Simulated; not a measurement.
**Angle-resolved view of the (110) face of fcc Al (8-atom slab)**

Aim: the bands that angle-resolved photoemission would see on the (110) face of fcc Al (8-atom slab), and the vacuum level.

Measurements to set the runs against:
- Work function, clean Al(110): 4.28 eV (quoted literature experimental value). Quoted in “Microstructure, Corrosion and Mechanical Properties of TiC Particles/Al-5Mg Composite Fillers for Tungsten Arc Welding of 5083 Aluminum Alloy”, 2019, pmc:6766326.

Calculated with an electronic-structure code; DFT, PBEsol, plane-wave PAW, scalar-relativistic; PAW set soft_1.

## (1) The structure

It takes space group Fm-3m (No. 225, cubic). The conventional cell has a = 4.050 Å, b = 4.050 Å, c = 4.050 Å, α = 90.00°, β = 90.00°, γ = 90.00°. Nearest to Al lie 12 Al at 2.86 Å.

## (2) The crystal that the slab is cut from

The crystal itself, as given and without relaxation, is the reference for what the surface changes.

input.yaml reads:

```yaml
crystal:
  lattice:
    - [0.0, 2.024805, 2.024805]
    - [2.024805, 0.0, 2.024805]
    - [2.024805, 2.024805, 0.0]
  atoms:
    - { symbol: Al, position: [0.0, 0.0, 0.0] }
kpoints:
  mp_grid: { grid: [10, 10, 10] }
scf:
  occupations: { method: fermi_dirac, width: 0.05 }
  n_extra_bands: 4
hamiltonian:
  xc: pbesol
  pseudopotentials: { kind: paw, paw: { folder: soft_1 }, xc_functional: pbe }
output:
  forces: true
  stress: true
```

Started as:

```console
dft run input.yaml --threads 8 --pin off --max-ram 22528MiB --backend cpu --events-out ev --progress --plain --runs-dir out
```

Numbers of over 12 decimals in the logs are rounded to 6 here.

What it wrote:

```text
scf.n_extra_bands = 4 over 2 filled bands (N_el = 3.0): the run solves 6 bands
Engine: dft, aarch64-unknown-linux-gnu
Pseudopotentials: kind: paw
Pseudopotential: Al, paw, valence charge 3, recommended cutoff 420 eV (normal), soft_1/Al.paw
Functional definition: PBEsol
  exchange = pbesol_x
  correlation = pbesol_c
Crystal: 1 atoms, lattice volume = 16.603 Å³
Basis set: ecut = 420 eV, 331 PW (Γ), exchange–correlation on 40×40×40 points (8 copies of the dense FFT grid, shifted against one another)
Bands: 6, of which v1, the nominal top of the filled ones, is band 2 counted from 1 (1 counted from 0)
Symmetry: 48 space group operations
Space group: Fm-3m (ITA 225), of the structure as read, at distance tolerance 2.6e-5 Å
k-points: 47 of 1000
Non-local potential: Al, projectors of the file, l = 0: 2, l = 1: 2, l = 2: 1
PAW form: soft (Blöchl's): semilocal exchange-correlation on the pseudo side does not see the compensation charge
PAW frozen core: Al, regenerated for the run's functional, and the local potential with it (the file was generated under x = pbe(κ = 0.804, μ = 0.219515), c = pbe(β = 0.066725))
PAW one-centre angular grid: Al, 110 points (default); XC on 64 Gauss nodes
Initial density: superposition of atomic densities (chi_scale 0.1, normalization cell)
Initial wavefunctions: pseudopotential atomic-orbital guess
Functional: x = pbesol(κ = 0.804, μ = 0.123457), c = pbesol(β = 0.046)
SCF iter   1: F=—  HF=-524.577880 eV  |F-HF|=—  |Δ(HF+E_count)|=         —  Δρ=2.27e-2  dr2=9.19e-2  ethr=3.10e-3  ⟨swp⟩=4.5  Hψ=2465  notcnv=0
preconditioner: auto → none  [metal: Δε(μ)=0.109 eV  Ē_g=13.118 eV  σ=0.050 eV  W_gap=0.46  n_scr=0 (ndim 8)  ℏωp=15.8 eV  f_vac=0.000  D(μ)=0.91/eV (n_scr^D=14)]
SCF iter   2: F=—  HF=-524.542936 eV  |F-HF|=—  |Δ(HF+E_count)|=   3.49e-2  Δρ=1.07e-2  dr2=2.04e-2  ethr=3.06e-3  ⟨swp⟩=1.0  Hψ=658  notcnv=0
SCF iter   3: F=—  HF=-524.529794 eV  |F-HF|=—  |Δ(HF+E_count)|=   1.31e-2  Δρ=2.23e-4  dr2=8.17e-6  ethr=6.80e-4  ⟨swp⟩=1.9  Hψ=347  notcnv=0  defer=19
SCF iter   4: F=—  HF=-524.529791 eV  |F-HF|=—  |Δ(HF+E_count)|=   2.74e-6  Δρ=2.16e-5  dr2=7.91e-8  ethr=3.33e-9  ⟨swp⟩=4.5  Hψ=655  notcnv=0
SCF iter   5: F=-524.529791 eV  HF=-524.529791 eV  |F-HF|=7.73e-12  |Δ(HF+E_count)|=   7.42e-8  Δρ=2.16e-6  dr2=2.91e-10  ethr=2.64e-9  ⟨swp⟩=1.6  Hψ=745  notcnv=0
SCF 1 converged in 5 iterations: F = -524.529791 eV  dr2 = 2.91e-10
  greatest PAW one-centre occupation: 0.449 electrons in one spin orbital (limit 2), on the Al atom at site 0 (counted from 0), in its partial waves of l = 0
SCF converged after 5 iterations
Free energy (F): -524.529791 eV
Harris-Foulkes:  -524.529791 eV  (|F-HF|=7.73e-12)
Internal energy: -524.522420 eV  (E = F + TS)
E sigma→0 (E₀):  -524.526106 eV
Entropy (-TS):   -0.007371 eV (-7.371 meV/atom)
Fermi energy:    7.938897 eV
--- Per-component energies (eV) ---
  E_band       = 10.249271
  E_kinetic    = 22.464321
  E_local      = 10.286532  (includes V_loc(G=0)·N_el)
  E_nonlocal   = 10.029845
  E_hartree    = 0.095541
  E_xc         = -37.362311
  E_vxc        = -29.291380  (∫ρ·V_xc dr)
  E_paw        = -456.692433  (= ΣΔE_a)
  E_vpaw       = -3.431137  (= ΣTr[D̂ρ^β])
  E_aug_tail   = -0.000003  (compensation charges beyond the density's cutoff)
  E_ewald      = -73.363052
  E_core_change = 0.019139  (= ΣΔE_core)
  E_smearing   = -0.007371  (= −TS)
  E_closure    = -0.000000  (closes the sum)
  Σ components = -524.529791   (vs F -524.529791, Δ=0.00e0)
--- Forces (eV/Å), atoms counted from 1 ---
  atom   1  Al    -0.00000000    -0.00000000     0.00000000
  max |Σ_I F_I| component: 4.11e-33 eV/Å
--- Stress (GPa, compression-positive) ---
       -2.047210      -0.000000       0.000000
       -0.000000      -2.047210      -0.000000
        0.000000      -0.000000      -2.047210
  P = ⅓ Tr σ = -2.0472 GPa (-20.472 kbar)
```

The job ended after 1.3 s (8 threads of Arm Neoverse V1, shared host; peak memory 0.31 GiB; 1.4 s of CPU time).

Reading the cycles: dr2 is the Hartree energy of the density residual (eV), the measure of convergence; HF is the Harris–Foulkes estimate of the energy, which meets the free energy F at convergence.

Numbers from this step:

* free energy: -524.5298 eV
* energy at zero smearing: -524.5261 eV
* smearing term TS: 0.007371 eV
* Fermi energy: 7.939 eV
* symmetry operations: 48
* pressure: -2.047 GPa

At -2.0 GPa the cell is away from the equilibrium volume of this level: left free, it would shrink.

## (3) Relaxing the atoms

System of this step: Al. The cell holds 8 atoms: 8 Al. Cell: a = 4.050 Å, b = 2.864 Å, c = 26.022 Å, α = 90.0°, β = 90.0°, γ = 90.0°. It derives from Al. How the cell was made: stoichiometric; both faces alike. Regions: L1, 1 atom (1 Al); L2, 1 atom (1 Al); L3, 1 atom (1 Al); mid, 2 atoms (2 Al); rest, 3 atoms (3 Al). Vacuum lies along c.

The cut or typed positions aren't at rest, and spectra shift with geometry, so the relaxation comes first. 2 atoms are held to stand for the bulk.

input.yaml reads:

```yaml
crystal:
  lattice:
    - [4.04961, 0.0, 0.0]
    - [0.0, 2.8635066922, 0.0]
    - [0.0, 0.0, 26.0222734226]
  atoms:
    - { symbol: Al, position: [1.0, 0.0, 0.692571057] }
    - { symbol: Al, position: [0.5, 0.5, 0.637550755] }
    - { symbol: Al, position: [1.0, 0.0, 0.582530453] }
    - { symbol: Al, position: [0.5, 0.5, 0.527510151] }
    - { symbol: Al, position: [1.0, 0.0, 0.472489849] }
    - { symbol: Al, position: [0.5, 0.5, 0.417469547] }
    - { symbol: Al, position: [1.0, 0.0, 0.362449245] }
    - { symbol: Al, position: [0.5, 0.5, 0.307428943] }
kpoints:
  mp_grid: { grid: [8, 10, 1] }
scf:
  occupations: { method: fermi_dirac, width: 0.05 }
  n_extra_bands: 8
hamiltonian:
  xc: pbesol
  pseudopotentials: { kind: paw, paw: { folder: soft_1 }, xc_functional: pbe }
output:
  forces: true
  write_potential: true
  volumetric_format: []
relax:
  f_tol: 0.03
  max_steps: 45
  constraints: [{ sites: [3, 4] }]
```

What it wrote:

```text
[...]
Crystal: 8 atoms, lattice volume = 301.757 Å³
Basis set: ecut = 420 eV, 5903 PW (Γ), exchange–correlation on 60×40×360 points (8 copies of the dense FFT grid, shifted against one another)
Bands: 20, of which v1, the nominal top of the filled ones, is band 12 counted from 1 (11 counted from 0)
Symmetry: 8 space group operations
[...]
k-points: 30 of 80
[...]
SCF iter   1: F=—  HF=-4196.013477 eV  |F-HF|=—  |Δ(HF+E_count)|=         —  Δρ=1.89e-2  dr2=1.26e1  ethr=3.10e-3  ⟨swp⟩=10.2  Hψ=4443  notcnv=0  defer=1
[...]
SCF iter   6: F=-4194.714603 eV  HF=-4194.714609 eV  |F-HF|=5.34e-6  |Δ(HF+E_count)|=   2.52e-5  Δρ=2.54e-5  dr2=9.14e-6  ethr=9.38e-8  ⟨swp⟩=11.2  Hψ=5353  notcnv=0
SCF 1 converged in 6 iterations: F = -4194.714603 eV  dr2 = 9.14e-6
[...]
relax step   1: F+E_penalty+E_count = -4194.71460344 eV  Δ(F+E_penalty+E_count) = +0.000e0 eV  max|allowed force component| = 2.630e-1 eV/Å  Δτ_max = 0.0000 Å  (6 SCF iters, dr2 threshold 2.25e-5 eV, accepted)
[...]
iter 1 solved again at ethr=2.91e-4 eV; its pass at ethr=3.10e-3 eV (dr2=6.97e-2 eV) is discarded
[...]
SCF iter   5: F=-4194.741701 eV  HF=-4194.741701 eV  |F-HF|=7.03e-8  |Δ(HF+E_count)|=   9.02e-7  Δρ=3.56e-6  dr2=4.30e-8  ethr=7.60e-9  ⟨swp⟩=9.1  Hψ=4278  notcnv=0
SCF 2 converged in 5 iterations: F = -4194.741701 eV  dr2 = 4.30e-8
[...]
relax step   2: F+E_penalty+E_count = -4194.74170098 eV  Δ(F+E_penalty+E_count) = -2.710e-2 eV  max|allowed force component| = 8.874e-2 eV/Å  Δτ_max = 0.0724 Å  (5 SCF iters, dr2 threshold 4.32e-6 eV, accepted)
SCF iter   1: F=—  HF=-4194.744421 eV  |F-HF|=—  |Δ(HF+E_count)|=         —  Δρ=4.37e-4  dr2=3.54e-3  ethr=2.99e-4  ⟨swp⟩=2.9  Hψ=1594  notcnv=0  defer=38
[...]
SCF iter   5: F=-4194.743859 eV  HF=-4194.743859 eV  |F-HF|=2.44e-9  |Δ(HF+E_count)|=   2.31e-7  Δρ=1.54e-6  dr2=3.06e-8  ethr=4.17e-10  ⟨swp⟩=10.7  Hψ=4157  notcnv=0
SCF 3 converged in 5 iterations: F = -4194.743859 eV  dr2 = 3.06e-8
relax step   3: F+E_penalty+E_count = -4194.74385905 eV  Δ(F+E_penalty+E_count) = -2.158e-3 eV  max|allowed force component| = 3.456e-3 eV/Å  Δτ_max = 0.0202 Å  (5 SCF iters, accepted)
NSCF: frozen V_eff on 30 k-points
the band table was solved once a step of the walk had ended and its energy, with any forces and stress, was formed, with the checks that follow a solve (5500 applications of the Hamiltonian). They found nothing against the state; the energy, forces and stress were not computed again (output.eigenvalues in the input reference)
WARN: The output density's exchange-correlation potential varies sharply where the density is thin. Do not read a vacuum level from v_tot or v_xc, or from such a field of the output density. On a cell that repeats whose density bears no net charge and no dipole along the vacuum's axis use v_es (v_loc + v_h of the components); under efield.dipole_correction with no amplitude use v_es + v_field, which holds any externa [...]
SCF converged after 5 iterations
Free energy (F): -4194.743859 eV
[...]
Internal energy: -4194.719585 eV  (E = F + TS)
E sigma→0 (E₀):  -4194.731722 eV
Entropy (-TS):   -0.024274 eV (-3.034 meV/atom)
Fermi energy:    1.159723 eV
[...]
--- Forces (eV/Å), atoms counted from 1 ---
  atom   1  Al     0.00000000     0.00000000    -0.00156457
  atom   2  Al     0.00000000     0.00000000    -0.00191198
  atom   3  Al     0.00000000     0.00000000    -0.00345600
  atom   4  Al     0.00000000     0.00000000     0.18113052
  atom   5  Al     0.00000000     0.00000000    -0.18113052
  atom   6  Al     0.00000000     0.00000000     0.00345600
  atom   7  Al     0.00000000     0.00000000     0.00191198
  atom   8  Al     0.00000000     0.00000000     0.00156457
  max |Σ_I F_I| component: 4.55e-17 eV/Å
--- Band table (eV; the first three rows and the last of 30) ---
  k-point 0: bands = [... 8 lower, -0.1784, -0.1555, 0.1894, 0.5571, 1.5135, 1.7953, 2.1729, 3.4240, ... 4 higher]
  k-point 1: bands = [... 8 lower, -0.0059, 0.0037, 0.3541, 0.7269, 1.6718, 1.9603, 2.3030, 3.5769, ... 4 higher]
  k-point 2: bands = [... 8 lower, 0.4183, 0.4605, 0.8485, 1.1973, 1.3866, 2.2397, 2.3620, 2.4555, ... 4 higher]
  k-point 29: bands = [... 8 lower, -1.4949, -1.4949, -1.1294, -1.1294, -0.0384, -0.0384, 0.7953, 0.7953, ... 4 higher]
--- Relaxed structure (3 steps of the walk, 3 accepted, 0 SCFs on fresh bases) ---
  F+E_penalty+E_count = -4194.74385905 eV   max|allowed force component| = 3.456e-3 eV/Å
  atoms:
    - { symbol: Al, position: [1.0, 0, 0.690567] }
    - { symbol: Al, position: [0.5, 0.500000, 0.639828] }
    - { symbol: Al, position: [1.0, 0.0, 0.583231] }
    - { symbol: Al, position: [0.5, 0.500000, 0.527510151] }
    - { symbol: Al, position: [1.0, 0.0, 0.472490] }
    - { symbol: Al, position: [0.5, 0.500000, 0.416769] }
    - { symbol: Al, position: [1.0, 0, 0.360172] }
    - { symbol: Al, position: [0.5, 0.500000, 0.309433] }
```

Wall time 5.1 s (8 threads); peak memory 0.79 GiB; 38 s of CPU time.

Relaxation path:

```csv
step,energy less that of the first step (eV),largest force component (eV/Å)
1,0.0000,0.2630
2,-0.0271,0.0887
3,-0.0293,0.0035
```

Forces are held to the 8 operations that the run works with; a distortion that breaks them can't arise in this run.

The atoms that moved most (Å):

```csv
atom,dx,dy,dz,length
Al7,0.000,0.000,-0.059,0.059
Al2,0.000,0.000,0.059,0.059
Al1,0.000,0.000,-0.052,0.052
Al8,0.000,0.000,0.052,0.052
Al6,0.000,0.000,-0.018,0.018
Al3,0.000,0.000,0.018,0.018
```

This step gave:

```
free energy               : -4194.7439 eV
energy at zero smearing   : -4194.7317 eV
smearing term TS          : 0.02427 eV
Fermi energy              : 1.160 eV
symmetry operations       : 8
work function, upper face : 4.179 eV
work function, lower face : 4.179 eV
```

The relaxation ends 3.7 meV an atom lower, with a largest force component of 0.0035 eV/Å on the free atoms.

(Part 1 of 3 ends here.)

[Logs are printed without paths, hosts, clocks, repeated set-up lines and the standing remarks that a program may print on its own settings, such as how far it seeks lower states.]

[Hosts, paths, dates, database ids (printed as entryN), source tags and the programs' standing remarks are cut or masked in the printed files.]

[Maps of the electrostatic potential energy from the program leave out the sawtooth potential of an applied field or a dipole correction, so their vacuum need not be flat; work functions include it.]
